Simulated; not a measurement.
# Cost against accuracy in the optics of TiS (model structure), part 2 of 2

How far do the settings move the optical read-outs of TiS (model structure)? The structure is a model built here, which may or may not match a known phase.

DFT, PBE, plane-wave PAW, default files, scalar-relativistic, independent-particle optical response without local fields.

So far. Step 4 (Line width, 0.3 eV): The strongest peak goes from 5.52 to 5.58 eV, at about the same cost. Step 6 (Cutoff, 300 eV): The strongest peak hardly moves (5.519 to 5.512 eV), in 64 % of the base run's time.

### 7. Sum at the mesh points, 19×19×1

How good is the plain sum over mesh points?

The input, input.yaml:

```yaml
crystal:
  lattice:
    - [3.3017362662, 0.0, 0.0]
    - [0.0, 3.3016203402, 0.0]
    - [0.0, 0.0, 18.36]
  atoms:
    - { symbol: Ti, position: [0.0495492665, 0.0, 0.546047642] }
    - { symbol: Ti, position: [0.5495492665, 0.5, 0.453952358] }
    - { symbol: S, position: [0.0495507335, 0.0, 0.4086092714] }
    - { symbol: S, position: [0.5495507335, 0.5, 0.5913907286] }
kpoints:
  mp_grid: { grid: [11, 11, 1] }
scf:
  occupations: { method: fermi_dirac, width: 0.1 }
hamiltonian:
  xc: pbe
  pseudopotentials: { kind: paw }
output:
  optics:
    e_range: [0, 20]
    de: 0.05
    sigma: 0.1
    drude_damping: 0.1
    nscf_kmesh: { grid: [19, 19, 1] }
    kdotp_interpolation: "off"
    bands: { spectra_wanted_up_to: 20 }
```

Started as:

```bash
> dft run input.yaml --threads 4 --pin off --max-ram 8192MiB --backend cpu --events-out ev --progress --plain --runs-dir out
```

Numbers of over 12 decimals in the logs are rounded to 6 here.

The program printed:

```text
[...]
Crystal: 4 atoms, lattice volume = 200.144 Å³
Basis set: ecut = 420 eV, 3949 PW (Γ)
Bands: 22, of which v1, the nominal top of the filled ones, is band 18 counted from 1 (17 counted from 0)
[...]
k-points: 36 of 121
[...]
SCF 1 converged in 10 iterations: F = -6808.762781 eV  dr2 = 6.80e-13
[...]
SCF converged after 10 iterations
Free energy (F): -6808.762781 eV
[...]
Fermi energy:    1.388084 eV
[...]
(head of the table of spectra)
# intraband_term = drude
# n_periodic_directions = 2
[...]
# eps1_interband_at_0_completed(xx yy zz) = 24.353897 24.390648 5.295741
# k_sum = mesh_points (output.optics.kdotp_interpolation: off)
# f_sum_interband_n_eff(xx yy zz) = 23.744353 23.744368 25.075355
# f_sum_interband_n_eff_momentum_only(xx yy zz) = 23.060402 23.060408 24.314420
# fermi_ev = 1.384141
# fermi_mp_grid = 19 19 1
# fermi_mp_shift = 0 0 0
# occupation_method = fermi_dirac
# smearing_width_ev = 1e-1
# intraband_participation_number = 119.583917 of 361 mesh points
# intraband_mesh_spread = 0.534921
# drude_damping_ev = 1e-1
[...]
# drude_plasma_energy_ev(xx yy zz) = 3.123663 3.123626 0.000000
# intraband_mesh_error_estimate(xx yy zz lowest highest) = +0.021181 +0.021161 none +0.021161 +0.021181
# f_sum_intraband_n_eff(xx yy zz) = 1.416302 1.416269 0.000000
# f_sum_n_eff(xx yy zz) = 25.160656 25.160637 25.075355 of n_electrons = 36.000000
```

Elapsed: 43 s, on 4 threads of Arm Neoverse V2, shared host; peak memory 1.9 GiB.

Read-outs, printed or worked out from the files:

- spectra valid up to: 28.74 eV
- electrons in the f-sum: 25.16

The sum runs over mesh points 0.10 Å⁻¹ apart with no interpolation, so peaks are partly noise of the mesh, and the Drude plasma energy, a sum over the Fermi surface, isn't converged.

The absorbance of the free sheet has structure finer than the step of the table below, so its rows give means over 1 eV, whole bins alone (the curve runs from 0.3 to 20 eV). Peaks (eV: height): base run 1.4: 13.6, 5.5: 18.2, 7.0: 14.2, 8.4: 12.4, 10.8: 14.3, 13.8: 8.70, 15.4: 6.85; sum at the mesh points, 19×19×1 1.4: 14.2, 5.5: 18.9, 6.0: 14.9, 7.0: 14.4, 8.4: 13.4, 10.4: 14.5, 10.8: 15.5.

The runs together. Absorbance of the free sheet against photon energy; means over each step:

| photon energy (eV) | base run (%) | sum at the mesh points, 19×19×1 (%) |
| --- | --- | --- |
| 1 | 5.82 | 5.89 |
| 2 | 6.61 | 6.56 |
| 3 | 5.08 | 5.10 |
| 4 | 7.65 | 7.52 |
| 5 | 12.6 | 12.7 |
| 6 | 13.4 | 13.4 |
| 7 | 10.9 | 10.9 |
| 8 | 9.38 | 9.41 |
| 9 | 9.00 | 8.95 |
| 10 | 11.7 | 11.8 |
| 11 | 12.7 | 12.8 |
| 12 | 9.91 | 9.73 |
| 13 | 7.34 | 7.36 |
| 14 | 6.94 | 6.86 |
| 15 | 5.30 | 5.37 |
| 16 | 3.45 | 3.43 |
| 17 | 3.22 | 3.21 |
| 18 | 1.67 | 1.68 |
| 19 | 1.42 | 1.43 |

### 8. Open boundary along the normal

Images of the sheet along the normal can still act on each other, so their distance or their coupling is changed.

input.yaml: that of step 7 with these lines changed.

```diff
@@ -10,2 +10,3 @@
     - { symbol: S, position: [0.5495507335, 0.5, 0.5913907286] }
+  periodic: [true, true, false]
 kpoints:
@@ -23,4 +24,3 @@
     drude_damping: 0.1
-    nscf_kmesh: { grid: [19, 19, 1] }
-    kdotp_interpolation: "off"
+    nscf_kmesh: { grid: [20, 20, 1] }
     bands: { spectra_wanted_up_to: 20 }
```

The program printed:

```text
[...]
Crystal: 4 atoms, lattice volume = 332.611 Å³
Basis set: ecut = 420 eV, 6557 PW (Γ)
Bands: 22, of which v1, the nominal top of the filled ones, is band 18 counted from 1 (17 counted from 0)
[...]
k-points: 36 of 121
[...]
SCF 1 converged in 10 iterations: F = -6808.762682 eV  dr2 = 8.03e-13
[...]
SCF converged after 10 iterations
Free energy (F): -6808.762682 eV
[...]
Fermi energy:    -3.910723 eV
[...]
(head of the table of spectra)
# intraband_term = drude
# n_periodic_directions = 2
[...]
# eps1_interband_at_0_completed(xx yy zz) = 13.426669 13.410972 3.583648
# k_sum = mesh_cells
# eps2_relative_error = 0.0024
# drude_weight_relative_error = 0.0025
# eps1_interband_at_0_relative_error = 0.0248
# f_sum_interband_n_eff(xx yy zz) = 23.881527 23.881497 25.230770
# f_sum_interband_n_eff_momentum_only(xx yy zz) = 23.147703 23.147574 24.412850
# fermi_ev = -3.914799
# fermi_mp_grid = 20 20 1
# fermi_mp_shift = 0 0 0
# occupation_method = fermi_dirac
# smearing_width_ev = 1e-1
# drude_damping_ev = 1e-1
[...]
# drude_plasma_energy_ev(xx yy zz) = 2.394530 2.394535 0.000000
# f_sum_intraband_n_eff(xx yy zz) = 1.383128 1.383134 0.000000
# f_sum_n_eff(xx yy zz) = 25.264656 25.264632 25.230770 of n_electrons = 36.000000
```

It took 3.6 min on 4 threads; peak memory 4.1 GiB.

Read-outs, printed or worked out from the files:

```
strongest absorbance peak                           : 5.514 eV
peak absorbance                                     : 18.39 %
bands summed                                        : 145
spectra valid up to                                 : 30.52 eV
program's estimate of the k-sum error in Im epsilon : 0.24 %
electrons in the f-sum                              : 25.26
```

The absorbance of the free sheet has structure finer than the step of the table below, so its rows give means over 1 eV, whole bins alone (the curve runs from 0.3 to 20 eV). Peaks (eV: height): base run 1.4: 13.6, 5.5: 18.2, 7.0: 14.2, 8.4: 12.4, 10.8: 14.3, 13.8: 8.70, 15.4: 6.85; open boundary along the normal 1.4: 13.6, 5.5: 18.4, 6.9: 14.1, 8.4: 12.3, 10.4: 14.6, 13.8: 8.20.

The runs together. The absorbance of the free sheet by photon energy; means over each step:

| photon energy (eV) | base run (%) | open boundary along the normal (%) |
| --- | --- | --- |
| 1 | 5.82 | 5.82 |
| 2 | 6.61 | 6.62 |
| 3 | 5.08 | 5.08 |
| 4 | 7.65 | 7.65 |
| 5 | 12.6 | 12.6 |
| 6 | 13.4 | 13.4 |
| 7 | 10.9 | 10.9 |
| 8 | 9.38 | 9.38 |
| 9 | 9.00 | 9.22 |
| 10 | 11.7 | 11.5 |
| 11 | 12.7 | 12.7 |
| 12 | 9.91 | 9.98 |
| 13 | 7.34 | 7.41 |
| 14 | 6.94 | 6.84 |
| 15 | 5.30 | 5.26 |
| 16 | 3.45 | 3.59 |
| 17 | 3.22 | 3.09 |
| 18 | 1.67 | 1.74 |
| 19 | 1.42 | 1.38 |

The strongest peak hardly moves (5.519 to 5.514 eV), at 2.6 times the base run's time.

### 9. Summary of results

* strongest absorbance peak: 5.52 eV
* peak absorbance: 18.3 %

In the base run the highest peak of the absorbance, the carriers’ rise at the lowest energies apart, is 18.3 % of normally incident light, at 5.52 eV (E ∥ x, up to 20 eV). The carriers' damping of 0.1 eV is typed, not computed; it shapes the response at the lowest energies. The run has no spin polarisation; magnetic order or correlation, untested here, could change the spectrum. In the base run the cell is 18.4 Å high, and the in-plane polarisability is (ε − 1) times that height over 4π; a run in another cell uses its own height. The Fermi-Dirac width of 0.1 eV acts as an electron temperature of 1200 K in the carriers' term.

[Logs are printed without paths, hosts, clocks, repeated set-up lines and the standing remarks that a program may print on its own settings, such as how far it seeks lower states.]

[Hosts, paths, dates, database ids (printed as entryN), source tags and the programs' standing remarks are cut or masked in the printed files.]
